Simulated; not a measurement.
# The (100) face of wurtzite AlN (16-atom slab): surface electronic structure, part 3 of 3

How far below the vacuum do the levels of the (100) face of wurtzite AlN (16-atom slab) lie, and where along the normal do they sit?

DFT, PBE, plane-wave PAW, scalar-relativistic; PAW set soft_1.

So far. Step 2 (The crystal that the slab is cut from): At this lattice the functional leaves a pressure of 3.6 GPa, which widens the bands against the functional's own equilibrium. Step 4 (Layer-resolved bands, DOS and potential): The largest force component on a free atom is 0.023 eV/Å, so the atoms are at rest for these settings too.

## 8. Z+1 stand-in on atom 5

System of this step: Al15SiN16. The cell holds 32 atoms: 15 Al, 16 N and 1 Si. Cell: a = 6.226 Å, b = 4.981 Å, c = 21.986 Å, α = 90.0°, β = 90.0°, γ = 90.0°. It derives from AlN. Regions: L1, 4 atoms (2 N and 2 Al); L2, 4 atoms (2 N, 1 Si and 1 Al); L3, 4 atoms (2 Al and 2 N); mid, 8 atoms (4 Al and 4 N); rest, 12 atoms (6 Al and 6 N). Vacuum lies along c.

The same swap on atom 5.

File input.yaml:

```yaml
crystal:
  lattice:
    - [6.226, 0.0, 0.0]
    - [0.0, 4.981, 0.0]
    - [0.0, 0.0, 21.98645694]
  atoms:
    - { symbol: Al, position: [0.5, 0.4777008099, 0.6950329059] }
    - { symbol: Al, position: [1.0, 0.4777008099, 0.6950329059] }
    - { symbol: "N", position: [0.5, 0.1245307879, 0.7042487641] }
    - { symbol: "N", position: [1.0, 0.1245307879, 0.7042487641] }
    - { symbol: Si, position: [0.25, 0.0101033215, 0.668031115] }
    - { symbol: Al, position: [0.75, 0.0101033215, 0.668031115] }
    - { symbol: "N", position: [0.25, 0.6270899344, 0.6654828157] }
    - { symbol: "N", position: [0.75, 0.6270899344, 0.6654828157] }
    - { symbol: "N", position: [0.25, 0.12, 0.581745385] }
    - { symbol: "N", position: [0.75, 0.12, 0.581745385] }
    - { symbol: Al, position: [0.25, 0.5, 0.581745385] }
    - { symbol: Al, position: [0.75, 0.5, 0.581745385] }
    - { symbol: Al, position: [0.5, 0.0, 0.540872693] }
    - { symbol: Al, position: [1.0, 0.0, 0.540872693] }
    - { symbol: "N", position: [0.5, 0.62, 0.540872693] }
    - { symbol: "N", position: [1.0, 0.62, 0.540872693] }
    - { symbol: Al, position: [0.5, 0.5, 0.459127307] }
    - { symbol: Al, position: [1.0, 0.5, 0.459127307] }
    - { symbol: "N", position: [0.5, 0.12, 0.459127307] }
    - { symbol: "N", position: [1.0, 0.12, 0.459127307] }
    - { symbol: Al, position: [0.25, 0.0, 0.418254615] }
    - { symbol: Al, position: [0.75, 0.0, 0.418254615] }
    - { symbol: "N", position: [0.25, 0.62, 0.418254615] }
    - { symbol: "N", position: [0.75, 0.62, 0.418254615] }
    - { symbol: Al, position: [0.25, 0.5101033215, 0.331968885] }
    - { symbol: Al, position: [0.75, 0.5101033215, 0.331968885] }
    - { symbol: "N", position: [0.25, 0.1270899344, 0.3345171843] }
    - { symbol: "N", position: [0.75, 0.1270899344, 0.3345171843] }
    - { symbol: "N", position: [0.5, 0.6245307879, 0.2957512359] }
    - { symbol: "N", position: [1.0, 0.6245307879, 0.2957512359] }
    - { symbol: Al, position: [0.5, -0.0222991901, 0.3049670941] }
    - { symbol: Al, position: [1.0, -0.0222991901, 0.3049670941] }
kpoints:
  mp_grid: { grid: [4, 6, 1] }
scf:
  occupations: { method: fermi_dirac, width: 0.02 }
  n_extra_bands: 15
hamiltonian:
  xc: pbe
  pseudopotentials: { kind: paw, paw: { folder: soft_1 } }
output:
  forces: true
  write_potential: true
  volumetric_format: []
efield:
  axis: 3
  dipole_correction: true
```

Command:

```console
$ dft run input.yaml --threads 4 --pin off --max-ram 14336MiB --backend cpu --events-out ev --progress --plain --runs-dir out
```

The job ended after 68 s (4 threads of Intel Xeon at 2.50GHz (Skylake/Cascade Lake), shared host; peak memory 1.6 GiB).

Numbers from this step:

* free energy: -14876.0153 eV
* energy at zero smearing: -14876.0136 eV
* smearing term TS: 0.003235 eV
* Fermi energy: 3.777 eV

## 9. Z+1 stand-in on atom 9

System of this step: Al16N15O. The cell holds 32 atoms: 16 Al, 15 N and 1 O. Its edges and angles: a = 6.226 Å, b = 4.981 Å, c = 21.986 Å, α = 90.0°, β = 90.0°, γ = 90.0°. It derives from AlN. Regions: L1, 4 atoms (2 N and 2 Al); L2, 4 atoms (2 N and 2 Al); L3, 4 atoms (2 Al, 1 O and 1 N); mid, 8 atoms (4 Al and 4 N); rest, 12 atoms (6 Al and 6 N). Vacuum lies along c.

The same swap on atom 9.

Changes to input.yaml since step 8:

```diff
@@ -10,3 +10,3 @@
     - { symbol: "N", position: [1.0, 0.1245307879, 0.7042487641] }
-    - { symbol: Si, position: [0.25, 0.0101033215, 0.668031115] }
+    - { symbol: Al, position: [0.25, 0.0101033215, 0.668031115] }
     - { symbol: Al, position: [0.75, 0.0101033215, 0.668031115] }
@@ -14,3 +14,3 @@
     - { symbol: "N", position: [0.75, 0.6270899344, 0.6654828157] }
-    - { symbol: "N", position: [0.25, 0.12, 0.581745385] }
+    - { symbol: O, position: [0.25, 0.12, 0.581745385] }
     - { symbol: "N", position: [0.75, 0.12, 0.581745385] }
```

It took 58 s on 4 threads; peak memory 1.6 GiB; 3.6 min of CPU time.

Numbers from this step:

| Property | Result |
| --- | --- |
| free energy | -14961.3097 eV |
| energy at zero smearing | -14961.3073 eV |
| smearing term TS | 0.004740 eV |
| Fermi energy | 3.845 eV |

## 10. Z+1 stand-in on atom 11

System of this step: Al15SiN16. The cell holds 32 atoms: 15 Al, 16 N and 1 Si. Cell: a = 6.226 Å, b = 4.981 Å, c = 21.986 Å, α = 90.0°, β = 90.0°, γ = 90.0°. It derives from AlN. Regions: L1, 4 atoms (2 N and 2 Al); L2, 4 atoms (2 N and 2 Al); L3, 4 atoms (1 Si, 1 Al and 2 N); mid, 8 atoms (4 Al and 4 N); rest, 12 atoms (6 Al and 6 N). Vacuum lies along c.

The same swap on atom 11.

Changes to input.yaml since step 9:

```diff
@@ -14,5 +14,5 @@
     - { symbol: "N", position: [0.75, 0.6270899344, 0.6654828157] }
-    - { symbol: O, position: [0.25, 0.12, 0.581745385] }
+    - { symbol: "N", position: [0.25, 0.12, 0.581745385] }
     - { symbol: "N", position: [0.75, 0.12, 0.581745385] }
-    - { symbol: Al, position: [0.25, 0.5, 0.581745385] }
+    - { symbol: Si, position: [0.25, 0.5, 0.581745385] }
     - { symbol: Al, position: [0.75, 0.5, 0.581745385] }
```

The job ended after 62 s (4 threads; peak memory 1.6 GiB).

This step gave:

```
free energy             : -14875.1393 eV
energy at zero smearing : -14875.1366 eV
smearing term TS        : 0.005396 eV
Fermi energy            : 3.785 eV
```

## 11. Shifts from the Z+1 runs

An atom with a screened core hole acts like the next element, so the difference of two such total energies is the shift between the two sites; positive is more bound. Shifts count from the last listed atom of each element.

| atom | region | replaced by | shell meant | free energy (eV) | shift (eV) |
| --- | --- | --- | --- | --- | --- |
| N3 | layer 1 | O | 1s | -14962.590 | -1.28 |
| N7 | layer 2 | O | 1s | -14961.315 | -0.00 |
| N9 | layer 3 | O | 1s | -14961.310 | +0.00 |
| Al1 | layer 1 | Si | 2p | -14876.242 | -1.10 |
| Al5 | layer 2 | Si | 2p | -14876.015 | -0.88 |
| Al11 | layer 3 | Si | 2p | -14875.139 | +0.00 |

The stand-in's nearest image is 5.0 Å away. The method gives no absolute levels and the same shift for every shell of an atom.

## 12. Summary of results

- ionisation potential: 5.59 eV
- electron affinity (Kohn–Sham): 2.98 eV
- states held at the top: -0.18 eV at X (46 % on each face); -2.10 eV at X (47 % on each face)
- N core shifts among the listed atoms, from the last listed one: -1.28 to +0.00 eV
- Al core shifts among the listed atoms, from the last listed one: -1.10 to +0.00 eV

The valence top of the (100) face of wurtzite AlN (16-atom slab) lies 5.59 eV below the vacuum and the lowest empty level 2.98 eV. The gap on the path is indirect, from a point between X and Γ to Γ. 2 levels of weight over 0.3 between −3.0 and 3.0 eV at the labelled points keep to the outer layers (over 36 % in the top region, under 6 % in the middle), as surface states do (in so thin a slab a quantum-well level with a node in the middle can look the same); of these the nearest to the zero is at -0.18 eV (X). Core shifts by the Z+1 route: N -1.28 to +0.00 eV; Al -1.10 to +0.00 eV. Among the sites run, the most bound N 1s level is that of N9 (layer 3), tied with N7, bonded to 4 Al; the least bound, 1.28 eV shallower, that of N3 (layer 1), bonded to 3 Al. Electronegativity alone would give the other order, so something outweighs it here, such as the screening of the hole. Among the sites run, the most bound Al 2p level is that of Al11 (layer 3), bonded to 4 N; the least bound, 1.10 eV shallower, that of Al1 (layer 1), bonded to 3 N. That is the order that electronegative neighbours give as a rule, though screening of the hole enters too. At 21.2 eV the valence spectrum has its highest listed peaks within 10.8 eV at 0.1 eV (N 2p), 1.1 eV (N 2p), 2.5 eV (N 2p), 3.2 eV (N 2p) and 4.8 eV (N 2p). At 1486.7 eV the valence spectrum has its highest listed peaks within 13 eV at 4.8 eV (Al 3s) and 12.8 eV (N 2s). The shell named is the one with most of the intensity, cross sections included, not always the one with most states there. In the main run, from 1486.7 eV towards hard X-rays the Al 3s share grows by 12 points, as its cross section falls more slowly with photon energy than those of the shells it gains on. The slab's own atoms span 9.0 Å, so bulk bands appear as a few quantum-well levels, and states of the two faces can mix. The program warns of density or levels in the vacuum in some of these runs, so vacuum levels and energy differences can be a little off. The affinity uses the Kohn–Sham gap, which is too small, so the true affinity is lower and the true ionisation potential usually higher.

[Logs are printed without paths, hosts, clocks, repeated set-up lines and the standing remarks that a program may print on its own settings, such as how far it seeks lower states.]

[Hosts, paths, dates, database ids (printed as entryN), source tags and the programs' standing remarks are cut or masked in the printed files.]

[Maps of the electrostatic potential energy from the program leave out the sawtooth potential of an applied field or a dipole correction, so their vacuum need not be flat; work functions include it.]
